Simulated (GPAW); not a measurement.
**Quasiparticle gap of SbSI (Pnma) in GPAW**

Wanted: ground state, empty states, screening and self-energy for SbSI (Pnma).

Method: LDA and many-body steps on it, plane waves, in GPAW 26.7.0.

The database entry behind the starting cell differs from later determinations by our own check (chain axis about 1.5 % long), so it need not match the best structure at ambient conditions.

## (1) The starting structure

It takes space group Pnma (No. 62, orthorhombic). Conventional cell: a = 8.490 Å, b = 4.160 Å, c = 10.100 Å, α = 90.00°, β = 90.00°, γ = 90.00°. Nearest to Sb lie 3 S at 2.50 to 2.86 Å and 2 I at 3.08 Å. S has 3 Sb at 2.50 to 2.86 Å nearest. Nearest to I lie 2 Sb at 3.08 Å. Farther neighbours and most contacts between anions are not listed.

The cell and positions come from the Crystallography Open Database and are kept as given unless a step says otherwise. Spin-orbit coupling is left out unless a step names it.

## (2) Ground state

This step: GPAW 26.7.0; DFT, LDA, plane waves, PAW.

The ground-state density comes first.

run.py

```python
import json
import numpy as np
from gpaw.mpi import world
from ase import Atoms
from gpaw import GPAW, PW, FermiDirac

atoms = Atoms(['Sb', 'Sb', 'Sb', 'Sb', 'S', 'S', 'S', 'S', 'I', 'I', 'I', 'I'],
    cell=[[8.4900000000, 0.0000000000, 0.0000000000],
      [0.0000000000, 4.1600000000, 0.0000000000],
      [0.0000000000, 0.0000000000, 10.1000000000]],
    scaled_positions=[[0.1180000000, 0.2500000000, 0.8700000000],
      [0.8820000000, 0.7500000000, 0.1300000000],
      [0.6180000000, 0.2500000000, 0.6300000000],
      [0.3820000000, 0.7500000000, 0.3700000000],
      [0.8350000000, 0.2500000000, 0.9400000000],
      [0.1650000000, 0.7500000000, 0.0600000000],
      [0.3350000000, 0.2500000000, 0.5600000000],
      [0.6650000000, 0.7500000000, 0.4400000000],
      [0.5150000000, 0.2500000000, 0.1750000000],
      [0.4850000000, 0.7500000000, 0.8250000000],
      [0.0150000000, 0.2500000000, 0.3250000000],
      [0.9850000000, 0.7500000000, 0.6750000000]],
    pbc=(True, True, True))
calc = GPAW(mode=PW(450),
    xc='LDA',
    kpts={'size': (4, 6, 4), 'gamma': True},
    occupations=FermiDirac(0.001),
    nbands=-12,
    convergence={'density': 1e-6, 'bands': -3},
    maxiter=100,
    txt='gs.txt')
atoms.calc = calc
res = {'energy': atoms.get_potential_energy(), 'forces': atoms.get_forces(), 'stress': atoms.get_stress()}
kpts = calc.get_ibz_k_points()
res['kpts'] = kpts
res['eigenvalues'] = [calc.get_eigenvalues(kpt=k) for k in range(len(kpts))]
res['n_electrons'] = calc.get_number_of_electrons()
calc.write('gs.gpw')

if world.rank == 0:
    with open('result.json', 'w') as f:
        json.dump(res, f, default=lambda x: x.tolist())
```

Run with:

```sh
$ mpirun -n 8 gpaw python run.py
```

Numbers of over 12 decimals in the logs are rounded to 6 here.

The log of the run:

```text
__  _  _
 | _ |_)|_||  |
 |__||  | ||/\| - 26.7.0

Input parameters:
  mode=PW(ecut=450.000000),
  convergence={'density': 1e-06, 'bands': -3},
  kpts=MonkhorstPack(size=(4, 6, 4), gamma=True),
  maxiter=100,
  nbands=-12,
  occupations=Occupations(name='fermi-dirac', width=0.001, fixmagmom=False),
  xc=XC(name='LDA')
  [... matrices ...]
Diagonalizing LCAO Hamiltonian
Converting LCAO to pw mode
    .--------------------.
   /|                    |
  / |                    |
 *  |        I     S     |
 |  Sb                   |
 |  |                   I|
 |  |                    |
 |  |          SbS       |
 |  |    S Sb            |
 |  |                    |
 |I |                    |
 |  |                 Sb |
 |  .--S-----I-----------.
 | /                    /
 |/                    /
 *--------------------*

Atoms  # Å, Bohr magnetons
|    | symbol |        x |        y |        z |    initial magnetic moments |
|  0 |     Sb | 1.001820 | 1.040000 | 8.787000 | ( 0.0000,  0.0000,  0.0000) |
|  1 |     Sb | 7.488180 | 3.120000 | 1.313000 | ( 0.0000,  0.0000,  0.0000) |
|  2 |     Sb | 5.246820 | 1.040000 | 6.363000 | ( 0.0000,  0.0000,  0.0000) |
|  3 |     Sb | 3.243180 | 3.120000 | 3.737000 | ( 0.0000,  0.0000,  0.0000) |
|  4 |      S | 7.089150 | 1.040000 | 9.494000 | ( 0.0000,  0.0000,  0.0000) |
|  5 |      S | 1.400850 | 3.120000 | 0.606000 | ( 0.0000,  0.0000,  0.0000) |
|  6 |      S | 2.844150 | 1.040000 | 5.656000 | ( 0.0000,  0.0000,  0.0000) |
|  7 |      S | 5.645850 | 3.120000 | 4.444000 | ( 0.0000,  0.0000,  0.0000) |
|  8 |      I | 4.372350 | 1.040000 | 1.767500 | ( 0.0000,  0.0000,  0.0000) |
|  9 |      I | 4.117650 | 3.120000 | 8.332500 | ( 0.0000,  0.0000,  0.0000) |
| 10 |      I | 0.127350 | 1.040000 | 3.282500 | ( 0.0000,  0.0000,  0.0000) |
| 11 |      I | 8.362650 | 3.120000 | 6.817500 | ( 0.0000,  0.0000,  0.0000) |

Unit cell  # Å
| periodic |        x |        y |         z |   lengths |    angles |
|      yes | 8.490000 | 0.000000 |  0.000000 |  8.490000 | 90.000000 |
|      yes | 0.000000 | 4.160000 |  0.000000 |  4.160000 | 90.000000 |
|      yes | 0.000000 | 0.000000 | 10.100000 | 10.100000 | 90.000000 |

Number of symmetries: 2
Symmetry operations  # r_c * U_cc + t_c -> r_c
|   | kind |            matrix            |
| 0 |  E   |  1, 0, 0,  0, 1, 0,  0, 0, 1 |
| 1 |  i   | -1, 0, 0,  0,-1, 0,  0, 0,-1 |

BZ-sampling:
  Number of BZ points: 96
  Number of IBZ points: 52

  Monkhorst-Pack size: [4, 6, 4]
  Monkhorst-Pack shift: [0.125, 0.083333, 0.125]

K-points  # in reciprocal-cell coordinates
|     |                                coordinates |     weight |
|   0 | (  0.00000000,   0.00000000,   0.00000000) | 0.01041667 |
|   1 | (  0.00000000,   0.00000000,   0.25000000) | 0.02083333 |
|   2 | (  0.00000000,   0.00000000,   0.50000000) | 0.01041667 |
|   3 | (  0.00000000,   0.16666667,  -0.25000000) | 0.02083333 |
|   4 | (  0.00000000,   0.16666667,   0.00000000) | 0.02083333 |
|   5 | (  0.00000000,   0.16666667,   0.25000000) | 0.02083333 |
|   6 | (  0.00000000,   0.16666667,   0.50000000) | 0.02083333 |
|   7 | (  0.00000000,   0.33333333,  -0.25000000) | 0.02083333 |
|   8 | (  0.00000000,   0.33333333,   0.00000000) | 0.02083333 |
|   9 | (  0.00000000,   0.33333333,   0.25000000) | 0.02083333 |
| ... |                                            |            |
|  51 | (  0.50000000,   0.50000000,   0.50000000) | 0.01041667 |

Plane wave coefficients: 7786
Cutoff: 450.000000 eV

Spin-components: 1 (collinear spins)
Bands:           68
Projectors:      64
Spin-degeneracy: 2
Datatype:        complex128

  Storage: CPU
  Wave functions: 437_275_904 bytes (54_659_488 per core)
  Projectors: 237_929_536 bytes (29_741_192 per core)
  [... matrices ...]
Parallelization:
  kpt:    8
  domain: 1
  band:   1

Density:
  Valence electrons: 112.0
  Components: 1
  Grid points: [42 21 50]
  Charge: 0.0  # |e|

Potential:
  Grid points: [42 21 50]

species:
  Sb:
    name:    Antimony
    Z:       51.0
    valence: 15
    core:    36
    charge:  0.0  # [|e|]
    compensation charges:
      type: gauss
      rc: 0.36  # [Å]
      lmax: 2
    cutoffs:
      filter: 2.23  # [Å]
      core: 2.23  # [Å]
    projectors
    | kind |    occ | energy [eV] | rcut [Å] |
    |   5s |  2.000 |     -13.069 |    1.154 |
    |   5p |  3.000 |      -4.994 |    1.233 |
    |   4d | 10.000 |     -33.564 |    1.196 |
    |    s |        |      14.142 |    1.154 |
    |    p |        |      22.217 |    1.233 |
    |    d |        |      -6.353 |    1.196 |

    Using partial waves for Sb as LCAO basis

  S:
    name:    Sulfur
    Z:       16.0
    valence: 6
    core:    10
    charge:  0.0  # [|e|]
    compensation charges:
      type: gauss
      rc: 0.24  # [Å]
      lmax: 2
    cutoffs:
      filter: 1.77  # [Å]
      core: 1.66  # [Å]
    projectors
    | kind |    occ | energy [eV] | rcut [Å] |
    |   3s |  2.000 |     -17.278 |    0.974 |
    |   3p |  4.000 |      -7.106 |    0.979 |
    |    s |        |       9.933 |    0.974 |
    |    p |        |      20.105 |    0.979 |
    |    d |        |       0.000 |    0.900 |

    Using partial waves for S as LCAO basis

  I:
    name:    Iodine
    Z:       53.0
    valence: 7
    core:    46
    charge:  0.0  # [|e|]
    compensation charges:
      type: gauss
      rc: 0.37  # [Å]
      lmax: 2
    cutoffs:
      filter: 2.06  # [Å]
      core: 2.90  # [Å]
    projectors
    | kind |    occ | energy [eV] | rcut [Å] |
    |   5s |  2.000 |     -17.626 |    1.164 |
    |   5p |  5.000 |      -7.241 |    1.164 |
    |    s |        |       9.585 |    1.164 |
    |    p |        |      19.970 |    1.164 |
    |    d |        |       0.000 |    1.164 |

    Using partial waves for I as LCAO basis

Reference energy: -1521362.021913  # eV

eigensolver:
  PPCG
  Converge bands: -3
  niter=2

density mixing:
  MSR1-Mixer
  Pratt-step length: 0.05
  Maximum mixing coefficient: 0.75
  Old densities: 10
  SVD Regularization: 0.005
  Good broyden scale: 1.0
  Trust region scale: 1.0
  Backstep threshold: 4.0
  History deletion threshold: 6.0
  Fourier metric: weight=20.0, sigma=0.015

occupation numbers:
  Fermi-Dirac:
    width: 0.0010  # eV

poisson solver:
  ecut: 3600.000000  # eV

xc functional:
  name: None

Initialization done in: 3.722 s

convergence criteria:
- Maximum integral of absolute [dens]ity change: 1e-06 electrons / valence electron
- Maximum [total energy] change in last 3 cyles: 0.0005 eV / valence electron
- Maximum integral of absolute [eigenst]ate change: 4e-08 eV^2 / valence electron
maximum number of iterations: 100

SCF iterations
|iter     |     time |      energy | eigst |  dens |
|iter:   1|  |  -51.934183 | +0.85 |       |
|iter:   2|  |  -51.614801 | -0.34 | -1.23 |
|iter:   3|  |  -50.376266 | -0.56 | -1.29 |
|iter:   4|  |  -50.292605 | -1.31 | -1.69 |
|iter:   5|  |  -50.279049 | -2.18 | -1.97 |
|iter:   6|  |  -50.276635c| -2.74 | -2.33 |
|iter:   7|  |  -50.276665c| -3.26 | -3.18 |
|iter:   8|  |  -50.276671c| -3.73 | -3.76 |
|iter:   9|  |  -50.276672c| -4.02 | -4.21 |
|iter:  10|  |  -50.276672c| -4.39 | -4.69 |
|iter:  11|  |  -50.276672c| -4.64 | -5.36 |
|iter:  12|  |  -50.276672c| -4.98 | -5.83 |
|iter:  13|  |  -50.276672c| -5.20 | -6.28c|
|iter:  14|  |  -50.276672c| -5.52 | -6.86c|
|iter:  15|  |  -50.276672c| -5.73 | -7.39c|
|iter:  16|  |  -50.276672c| -6.03 | -7.77c|
|iter:  17|  |  -50.276672c| -6.23 | -8.29c|
|iter:  18|  |  -50.276672c| -6.52 | -8.37c|
|iter:  19|  |  -50.276672c| -6.70 | -8.78c|
|iter:  20|  |  -50.276672c| -7.01 | -8.93c|
|iter:  21|  |  -50.276672c| -7.17 | -9.36c|
|iter:  22|  |  -50.276672c| -7.45c| -9.37c|

Converged in 22 steps
SCF loop duration: 207.676 s (9.440 s/step)
Energy contributions relative to reference atoms: (reference = -1521362.021913)
  [... matrices ...]
Energy contributions:
  Kinetic:          13.291344
  Coulomb:         -19.798667
  Zero:              0.807052
  External:          0.000000
  Xc:              -44.576400
  Entropy:          -0.000000
  Spinorbit:         0.000000
  ----------------------------
  Free energy:     -50.276672
  Extrapolated:    -50.276672

dipole moment: (0.000150, 0.000074, 0.000179)  # |e|*Ang

Fermi level: 5.166
Eigenvalues  # (at kpt = [0.000, 0.000, 0.000])
| band index |      eig [eV] | occ [0-2] |
|          0 |       -24.685 |     2.000 |
|        ... |               |           |
|         48 |         3.026 |     2.000 |
|         49 |         3.050 |     2.000 |
|         50 |         3.074 |     2.000 |
|         51 |         3.114 |     2.000 |
|         52 |         3.462 |     2.000 |
|         53 |         3.625 |     2.000 |
|         54 |         3.760 |     2.000 |
|         55 |         4.011 |     2.000 |
|         56 |         5.979 |     0.000 |
[...]
|         63 |         7.161 |     0.000 |
|        ... |               |           |
|         67 |         8.348 |     0.000 |

Gap: 1.462 eV
Transition (v -> c):
  (s=0, k=13, n=55, [0.00, 0.50, 0.50]) -> (s=0, k=40, n=56, [0.50, 0.00, 0.50])
Direct/indirect transitions are different
Direct gap: 1.581 eV
Transition at: (s=0, k=22, n=55, [0.25, 0.00, -0.25])
  [... matrices ...]
Forces  # eV/Ang
|        x |        y |        z |
| -0.29605 | -0.00010 |  0.82720 |  # Sb   0
|  0.29605 |  0.00010 | -0.82720 |  # Sb   1
| -0.29605 | -0.00010 | -0.82720 |  # Sb   2
|  0.29605 |  0.00010 |  0.82720 |  # Sb   3
|  0.67063 |  0.00003 |  0.92902 |  # S    4
| -0.67063 | -0.00003 | -0.92902 |  # S    5
|  0.67063 |  0.00003 | -0.92902 |  # S    6
| -0.67063 | -0.00003 |  0.92902 |  # S    7
| -0.11367 | -0.00000 | -0.04641 |  # I    8
|  0.11367 |  0.00000 |  0.04641 |  # I    9
| -0.11367 | -0.00000 |  0.04641 |  # I   10
|  0.11367 |  0.00000 | -0.04641 |  # I   11

Force computation time: 2.150  # s

Stress tensor  # eV/Ang^3
|        x |        y |        z |
| 0.023181 | 0.000000 | 0.000000 |
| 0.000000 | 0.031980 | 0.000000 |
| 0.000000 | 0.000000 | 0.028278 |

Stress computation time: 5.756  # s

# Writing to gs.gpw (mode='')
  [... matrices ...]
```

It took 3.7 min on 8 MPI ranks of Arm Neoverse V1, shared host; peak memory 2.6 GiB.

This step gave:

```yaml
total_energy: -50.2767 eV
gap: 1.462 eV
k_of_the_valence_top: 0, 0.5, 0.5
k_of_the_conduction_bottom: 0.5, 0, 0.5
least_direct_gap: 1.581 eV
pressure: -4.456 GPa
```

The gap is indirect, with the least direct gap 0.12 eV higher. The pressure of -4 GPa says that this functional would shrink the cell; it is kept.

## (3) Bands along the symmetry lines

Levels along a band path, at the cheap level, show where the edges lie and whether the meshes to come will hold them.

run.py

```python
import json
import numpy as np
from gpaw.mpi import world
from gpaw import GPAW

path = [[0.000000, 0.000000, 0.000000],
    [0.062500, 0.000000, 0.000000],
    [0.125000, 0.000000, 0.000000],
    [0.187500, 0.000000, 0.000000],
    [0.250000, 0.000000, 0.000000],
    [0.312500, 0.000000, 0.000000],
    [0.375000, 0.000000, 0.000000],
    [0.437500, 0.000000, 0.000000],
    [0.500000, 0.000000, 0.000000],
    [0.500000, 0.062500, 0.000000],
    [0.500000, 0.125000, 0.000000],
    [0.500000, 0.187500, 0.000000],
    [0.500000, 0.250000, 0.000000],
    [0.500000, 0.312500, 0.000000],
    [0.500000, 0.375000, 0.000000],
    [0.500000, 0.437500, 0.000000],
    [0.500000, 0.500000, 0.000000],
    [0.437500, 0.500000, 0.000000],
    [0.375000, 0.500000, 0.000000],
    [0.312500, 0.500000, 0.000000],
    [0.250000, 0.500000, 0.000000],
    [0.187500, 0.500000, 0.000000],
    [0.125000, 0.500000, 0.000000],
    [0.062500, 0.500000, 0.000000],
    [0.000000, 0.500000, 0.000000],
    [0.000000, 0.437500, 0.000000],
    [0.000000, 0.375000, 0.000000],
    [0.000000, 0.312500, 0.000000],
    [0.000000, 0.250000, 0.000000],
    [0.000000, 0.187500, 0.000000],
    [0.000000, 0.125000, 0.000000],
    [0.000000, 0.062500, 0.000000],
    [0.000000, 0.000000, 0.000000],
    [0.000000, 0.000000, 0.062500],
    [0.000000, 0.000000, 0.125000],
    [0.000000, 0.000000, 0.187500],
    [0.000000, 0.000000, 0.250000],
    [0.000000, 0.000000, 0.312500],
    [0.000000, 0.000000, 0.375000],
    [0.000000, 0.000000, 0.437500],
    [0.000000, 0.000000, 0.500000],
    [0.062500, 0.000000, 0.500000],
    [0.125000, 0.000000, 0.500000],
    [0.187500, 0.000000, 0.500000],
    [0.250000, 0.000000, 0.500000],
    [0.312500, 0.000000, 0.500000],
    [0.375000, 0.000000, 0.500000],
    [0.437500, 0.000000, 0.500000],
    [0.500000, 0.000000, 0.500000],
    [0.500000, 0.062500, 0.500000],
    [0.500000, 0.125000, 0.500000],
    [0.500000, 0.187500, 0.500000],
    [0.500000, 0.250000, 0.500000],
    [0.500000, 0.312500, 0.500000],
    [0.500000, 0.375000, 0.500000],
    [0.500000, 0.437500, 0.500000],
    [0.500000, 0.500000, 0.500000],
    [0.437500, 0.500000, 0.500000],
    [0.375000, 0.500000, 0.500000],
    [0.312500, 0.500000, 0.500000],
    [0.250000, 0.500000, 0.500000],
    [0.187500, 0.500000, 0.500000],
    [0.125000, 0.500000, 0.500000],
    [0.062500, 0.500000, 0.500000],
    [0.000000, 0.500000, 0.500000],
    [0.000000, 0.437500, 0.500000],
    [0.000000, 0.375000, 0.500000],
    [0.000000, 0.312500, 0.500000],
    [0.000000, 0.250000, 0.500000],
    [0.000000, 0.187500, 0.500000],
    [0.000000, 0.125000, 0.500000],
    [0.000000, 0.062500, 0.500000],
    [0.000000, 0.000000, 0.500000],
    [0.500000, 0.000000, 0.000000],
    [0.500000, 0.000000, 0.062500],
    [0.500000, 0.000000, 0.125000],
    [0.500000, 0.000000, 0.187500],
    [0.500000, 0.000000, 0.250000],
    [0.500000, 0.000000, 0.312500],
    [0.500000, 0.000000, 0.375000],
    [0.500000, 0.000000, 0.437500],
    [0.500000, 0.000000, 0.500000],
    [0.000000, 0.500000, 0.000000],
    [0.000000, 0.500000, 0.062500],
    [0.000000, 0.500000, 0.125000],
    [0.000000, 0.500000, 0.187500],
    [0.000000, 0.500000, 0.250000],
    [0.000000, 0.500000, 0.312500],
    [0.000000, 0.500000, 0.375000],
    [0.000000, 0.500000, 0.437500],
    [0.000000, 0.500000, 0.500000],
    [0.500000, 0.500000, 0.000000],
    [0.500000, 0.500000, 0.062500],
    [0.500000, 0.500000, 0.125000],
    [0.500000, 0.500000, 0.187500],
    [0.500000, 0.500000, 0.250000],
    [0.500000, 0.500000, 0.312500],
    [0.500000, 0.500000, 0.375000],
    [0.500000, 0.500000, 0.437500],
    [0.500000, 0.500000, 0.500000]]
calc = GPAW('gs.gpw').fixed_density(kpts=path,
    symmetry='off',
    nbands=66,
    convergence={'bands': 62},
    txt='bands.txt')
res = {}
kpts = calc.get_ibz_k_points()
res['kpts'] = kpts
res['eigenvalues'] = [calc.get_eigenvalues(kpt=k) for k in range(len(kpts))]
res['n_electrons'] = calc.get_number_of_electrons()

if world.rank == 0:
    with open('result.json', 'w') as f:
        json.dump(res, f, default=lambda x: x.tolist())
```

Run with:

```sh
$ mpirun -n 8 gpaw python run.py
```

The log of the run:

```text
Diagonalizing LCAO Hamiltonian
Converting LCAO to pw mode
convergence criteria:
- Maximum integral of absolute [eigenst]ate change: 4e-08 eV^2 / valence electron
maximum number of iterations: 100

SCF iterations
|iter     |     time |      energy | eigst |  dens |
|iter:   1|  |             | +0.82 |       |
|iter:   2|  |             | -0.60 |       |
|iter:   3|  |             | -1.38 |       |
[...]
|iter:  19|  |             | -6.88 |       |
|iter:  20|  |             | -7.14 |       |
|iter:  21|  |             | -7.47c|       |
SCF steps: 21
  __  _  _
 | _ |_)|_||  |
 |__||  | ||/\| - 26.7.0

Input parameters:
  mode=PW(ecut=450.000000),
  convergence={'bands': 62},
  gpts=array([42, 21, 50]),
  kpts=KPoints(kpts=array([[0.    , 0.    , 0.    ],
         [0.0625, 0.    , 0.    ],
         [0.125 , 0.    , 0.    ],
         [0.1875, 0.    , 0.    ],
         [0.25  , 0.    , 0.    ],
         [0.3125, 0.    , 0.    ],
         [0.375 , 0.    , 0.    ],
[...]
[0.5   , 0.0625, 0.    ],
[...]
[0.5   , 0.1875, 0.    ],
[...]
[0.5   , 0.3125, 0.    ],
[...]
[0.    , 0.    , 0.0625],
[...]
[0.    , 0.    , 0.1875],
[...]
[0.    , 0.    , 0.3125],
[...]
[0.1875, 0.5   , 0.5   ],
[...]
[0.0625, 0.5   , 0.5   ],
[...]
[0.    , 0.1875, 0.5   ],
[...]
[0.    , 0.0625, 0.5   ],
[...]
[0.5   , 0.5   , 0.25  ],
         [0.5   , 0.5   , 0.3125],
         [0.5   , 0.5   , 0.375 ],
         [0.5   , 0.5   , 0.4375],
         [0.5   , 0.5   , 0.5   ]])),
  maxiter=100,
  nbands=66,
  occupations=Occupations(name='fermi-dirac', width=0.001, fixmagmom=False),
  parallel={},
  symmetry=Symmetry(point_group=False, time_reversal=False),
  xc=XC(name='LDA')
  [... matrices ...]
timing:  # [seconds]
  Total: 0.077  # ━━━━━━━━━━━━━━━━━━━━━━━━━━━━━━━━━━━━━━━━━━━━━━━━━━━━━━━━━━━
```

Elapsed: 6.5 min, on 8 MPI ranks; peak memory 3.4 GiB.

Numbers from this step:

```
gap                        : 1.461 eV
k of the valence top       : 0, 0.5, 0.5
k of the conduction bottom : 0.4375, 0, 0.5
least direct gap           : 1.604 eV
```

The gap is 1.461 eV, −0.001 eV from the run before at this level.

Electronic bands along the path, in eV, zero at the top of the highest filled band:

```
    point  band 53  band 54  band 55  band 56  band 57  band 58  band 59  band 60
        Γ    -0.69    -0.53    -0.39    -0.14     1.82     1.91     1.93     2.38
  halfway    -0.65    -0.64    -0.12    -0.11     1.81     1.91     2.02     2.34
        X    -0.53    -0.53    -0.03    -0.03     1.93     1.93     2.25     2.25
  halfway    -0.47    -0.47    -0.42    -0.42     1.77     1.77     2.23     2.23
        S    -0.73    -0.73    -0.73    -0.73     2.65     2.65     2.65     2.65
  halfway    -0.92    -0.92    -0.75    -0.75     2.54     2.54     2.80     2.80
        Y    -0.73    -0.73    -0.70    -0.70     2.25     2.25     2.98     2.98
  halfway    -0.25    -0.21    -0.16    -0.15     2.09     2.19     2.40     2.46
        Γ    -0.69    -0.53    -0.39    -0.14     1.82     1.91     1.93     2.38
  halfway    -0.66    -0.38    -0.18    -0.17     1.67     1.86     1.94     2.29
        Z    -0.40    -0.40    -0.06    -0.06     1.60     1.60     2.06     2.06
  halfway    -0.34    -0.34    -0.11    -0.11     1.49     1.49     2.07     2.07
        U    -0.27    -0.27    -0.19    -0.19     1.46     1.46     2.08     2.08
  halfway    -0.37    -0.37    -0.35    -0.35     2.18     2.18     2.66     2.66
        R    -0.43    -0.43    -0.43    -0.43     2.29     2.29     2.29     2.29
  halfway    -0.63    -0.63    -0.15    -0.15     2.09     2.09     2.30     2.30
        T    -0.67    -0.67     0.00     0.00     2.09     2.09     2.19     2.19
  halfway    -0.69    -0.69    -0.51    -0.51     2.11     2.11     2.50     2.50
        Z    -0.40    -0.40    -0.06    -0.06     1.60     1.60     2.06     2.06
jump to X    -0.53    -0.53    -0.03    -0.03     1.93     1.93     2.25     2.25
  halfway    -0.46    -0.46    -0.09    -0.09     1.68     1.68     2.16     2.16
        U    -0.27    -0.27    -0.19    -0.19     1.46     1.46     2.08     2.08
jump to Y    -0.73    -0.73    -0.70    -0.70     2.25     2.25     2.98     2.98
  halfway    -0.86    -0.86    -0.24    -0.24     2.14     2.14     2.58     2.58
        T    -0.67    -0.67     0.00     0.00     2.09     2.09     2.19     2.19
jump to S    -0.73    -0.73    -0.73    -0.73     2.65     2.65     2.65     2.65
```

(Continued in part 2 of 2.)

[Paths, hosts, dates, memory and timing lines, banners, echoed tables and standing remarks are left out of the program output.]

[Logs are printed without paths, hosts, clocks, repeated set-up lines and the standing remarks that a program may print on its own settings, such as how far it seeks lower states.]

[Runs of the session that timed out or met a known fault of the program may be left out.]

[Hosts, paths, dates, database ids (printed as entryN), source tags and the programs' standing remarks are cut or masked in the printed files.]
